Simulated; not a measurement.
# Levels of theory for the phonons of NaFeO2 (R-3m), part 2 of 2

Wanted: the same phonon run on NaFeO2 (R-3m) at several levels of theory.

DFT PBEsol+U, scalar-relativistic, plane waves, PAW; PAW set soft_1 (the session's first sound run).

So far, highest optical mode at the zone centre (no LO-TO term) (cm⁻¹): step 10 (phonons at this level, U eff Fe: 5.3 eV, level PBEsol+U, PAW; PAW set soft 1) 528; step 12 (phonons at this level, level PBEsol, PAW; PAW set soft 1) 513.

## Step 13: Relaxation at the next level, level LDA+U, PAW; PAW set soft 1, U eff Fe: 5.3 eV

LDA is the simplest rung. It overbinds, so a smaller cell is to be expected. The cell is relaxed at this level first, starting from the base cell; the level goes from PBEsol+U, PAW; PAW set soft_1 to LDA+U, PAW; PAW set soft_1.

This step: DFT LDA+U, scalar-relativistic, plane waves, PAW; PAW set soft_1.

Input file input.yaml:

```yaml
crystal:
  lattice:
    - [1.5192128527, 0.8771179495, 5.3618550288]
    - [-1.5192128527, 0.8771179495, 5.3618550288]
    - [0.0, -1.7542358989, 5.3618550288]
  atoms:
    - { symbol: Na, position: [0.0, 0.0, 0.0] }
    - { symbol: Fe, position: [0.5, 0.5, 0.5], spin: 4.37 }
    - { symbol: O, position: [0.7656212941, 0.7656212941, 0.7656212941], spin: 0.33 }
    - { symbol: O, position: [0.2343787059, 0.2343787059, 0.2343787059], spin: 0.33 }
kpoints:
  mp_grid: { grid: [9, 9, 9] }
hamiltonian:
  xc: lda
  hubbard:
    sites: [{ species: Fe, l: d, u_eff: 5.3 }]
    projectors: ortho-atomic
  pseudopotentials: { kind: paw, paw: { folder: soft_1 }, xc_functional: pbe }
scf:
  occupations: { method: gaussian, width: 0.02 }
output:
  forces: true
  stress: true
  eigenvalues: true
  populations: true
magnetization:
  spin_polarized: true
relax:
  adjacent_minimum: "off"
  f_tol: 0.001
  max_steps: 60
  cell: { stress_tol: 0.01 }
```

Started as:

```console
> dft run input.yaml --threads 4 --pin off --max-ram 16384MiB --backend cpu --events-out ev --progress --plain --runs-dir out
```

Run time: 28 s. Hardware: 4 threads of Arm Neoverse V1, shared host; peak memory 0.53 GiB.

The steps of the relaxation:

```csv
step,energy less that of the first step (eV),largest force component (eV/Å),pressure (GPa),volume (Å³)
1,0.0000,0.1659,-5.77,42.87
2,-0.0295,0.0371,-2.36,41.83
3,-0.0374,0.0029,0.17,41.05
4,-0.0373,0.0003,0.00,41.10
5*,-0.0322,0.0012,-0.20,41.10
6,-0.0325,0.0005,0.00,41.04
7*,-0.0323,0.0004,-0.01,41.04
8,-0.0323,0.0001,0.00,41.04
9*,-0.0323,0.0001,0.00,41.04
```

Relaxation steps marked * repeat the geometry before them on a plane-wave basis chosen anew for their cell, so energy and pressure can jump there.

The run keeps the 12 symmetry operations that it works with, so distortions that break them were not tested.

```csv
"conventional cell, symmetrised",before,after,change
a (Å),3.038,3.001,-1.2 %
b (Å),3.038,3.001,-1.2 %
c (Å),16.086,15.782,-1.9 %
volume (Å³/atom),10.72,10.26,-4.3 %
```

The atoms that moved most (Å, as changes of fractional coordinates times the final cell):

```csv
atom,dx,dy,dz,length
O4,0.000,0.000,0.011,0.011
O3,0.000,0.000,-0.011,0.011
```

The relaxed structure:

```cif
data_structure
_symmetry_space_group_name_H-M 'P 1'
_symmetry_Int_Tables_number 1
_cell_length_a 5.5387
_cell_length_b 5.5387
_cell_length_c 5.5387
_cell_angle_alpha 31.440
_cell_angle_beta 31.440
_cell_angle_gamma 31.440
_cell_volume 41.04
loop_
_atom_site_label
_atom_site_type_symbol
_atom_site_fract_x
_atom_site_fract_y
_atom_site_fract_z
_atom_site_occupancy
Na1 Na 0.00000 0.00000 0.00000 1
Fe2 Fe 0.50000 0.50000 0.50000 1
O3 O 0.76490 0.76490 0.76490 1
O4 O 0.23510 0.23510 0.23510 1
```

This step gave:

- magnetization: 5.000 μB
- absolute magnetization: 5.000 μB
- site moments: 0.008522, 3.933, 0.3166, 0.3166 μB
- pressure: -1.40e-4 GPa
- gap on the k-mesh: 1.518 eV
- volume per atom: 10.26 Å³
- gap by spin: 3.648, 2.336 eV
- direct gap on mesh: 1.697 eV

The volume is 10.26 Å³/atom, -4.3 % against the base level.

The cell shrank by 4.3 % in volume. First to last step the energy falls by 0.032 eV, across changes of basis; the largest move, 0.011 Å, is that of O4 and 1 other atom alike.

## Step 14: Phonons at this level, U eff Fe: 5.3 eV, level LDA+U, PAW; PAW set soft 1

input.yaml, the sections that differ from step 13:

```yaml
crystal:
  lattice:
    - [1.5006531618, 0.866402507, 5.2607085436]
    - [-1.5006531618, 0.866402507, 5.2607085436]
    - [0.0, -1.7328050139, 5.2607085436]
  atoms:
    - { symbol: Na, position: [0.0, 0.0, 0.0] }
    - { symbol: Fe, position: [0.5, 0.5, 0.5], spin: 4.33 }
    - { symbol: O, position: [0.7649002312, 0.7649002312, 0.7649002312], spin: 0.35 }
    - { symbol: O, position: [0.2350997688, 0.2350997688, 0.2350997688], spin: 0.35 }
scf:
  occupations: { method: gaussian, width: 0.02 }
  convergence: { dr2_threshold: 1.0e-10 }
output:
  eigenvalues: true
  populations: true
phonons:
  method: dfpt
  dielectric: true
  rigid_motions: translations
# kpoints, hamiltonian, magnetization: as in step 13
# relax: removed
```

It took 3.4 min on 4 threads; peak memory 2 GiB; 13 min of CPU time.

The highest optical mode at the zone centre (no LO-TO term) is 544.7 cm⁻¹, +17.1 cm⁻¹ against the base run, at a volume -4.3 % from the base. Acoustic zeros apart, the lowest mode solved is real, 182 cm⁻¹.

## Step 15: Comparing the runs

Times are for 4 threads of Arm Neoverse V1, shared host. The series side by side:

```csv
no.,level,highest optical mode at the zone centre (no LO-TO term) (cm⁻¹),volume per atom (Å³),lowest optical zone-centre mode (cm⁻¹),time,memory (GiB)
1,"PBEsol+U, PAW; PAW set soft_1",527.6,10.72,170.3,3.5 min,2.3
2,"PBEsol, PAW; PAW set soft_1",513.2,10.51,156.0,2.2 min,1.4
3,"LDA+U, PAW; PAW set soft_1",544.7,10.26,181.6,3.4 min,2.0
```

## Step 16: The ladder

All rungs together, with their cost.

Cost is the CPU time of the rung's last relaxation and its phonon run, which differ in method or in what they compute, so the costs are not like for like. Ladder, by row:

```csv
level,volume (Å³/atom),gap on mesh (eV),highest optical mode at Γ (cm⁻¹),"lowest solved mode, acoustic zeros apart (cm⁻¹)",highest frequency (cm⁻¹),zero-point energy (eV/cell),mean ε∞,core-minutes
"PBEsol+U, PAW; PAW set soft_1",10.72,1.81,527.6,170.3,–,–,4.578,13.9
"PBEsol, PAW; PAW set soft_1",10.52,0,513.2,156,–,–,–,9.9
"LDA+U, PAW; PAW set soft_1",10.26,1.518,544.7,181.6,–,–,4.634,14.7
```

## Step 17: What came out

```yaml
highest_optical_mode_at_the_zone_centre_no_lo_to_term_pbesol_u_paw_paw_set_soft_1: 528 cm⁻¹
highest_optical_mode_at_the_zone_centre_no_lo_to_term_pbesol_paw_paw_set_soft_1: 513 cm⁻¹
highest_optical_mode_at_the_zone_centre_no_lo_to_term_lda_u_paw_paw_set_soft_1: 545 cm⁻¹
```

Across the rungs the highest optical mode at the zone centre (no LO-TO term) spans 513 cm⁻¹ (PBEsol, PAW; PAW set soft_1) to 545 cm⁻¹ (LDA+U, PAW; PAW set soft_1), a spread of 6.0 % of the base value, while the cell spans 10.26 (LDA+U, PAW; PAW set soft_1) to 10.72 Å³/atom (PBEsol+U, PAW; PAW set soft_1). The phonon runs cost from 8.4 min (PBEsol, PAW; PAW set soft_1) to 13 min (PBEsol+U, PAW; PAW set soft_1) of CPU time. The rungs differ in method, mesh or in what they compute (field response, Raman tensors), so these times are not like for like. The lowest optical mode at Γ spans 156 cm⁻¹ (PBEsol, PAW; PAW set soft_1) to 182 cm⁻¹ (LDA+U, PAW; PAW set soft_1). The gap on the mesh is under 0.05 eV for PBEsol, PAW; PAW set soft_1 and larger for the other rungs. The magnetic start carried on was not the lowest tried: another (antiferromagnetic, q = (0, 0, 0.5)) ended 0.8 meV/atom lower in single points. The magnetic state is the one that the run reached from its starting moments; a lower one was not ruled out. With no gap, or one that is small against the smearing, the frequencies hang on the k mesh and the smearing, most of all near Kohn anomalies. A semilocal functional can close a gap that the real compound would have, so the metallic treatment may be an artefact of the level. The PAW files were made for PBE and serve the other functionals too. These are harmonic frequencies at zero temperature: anharmonic shifts, linewidths and thermal expansion are left out.

[Logs are printed without paths, hosts, clocks, repeated set-up lines and the standing remarks that a program may print on its own settings, such as how far it seeks lower states.]

[Hosts, paths, dates, database ids (printed as entryN), source tags and the programs' standing remarks are cut or masked in the printed files.]
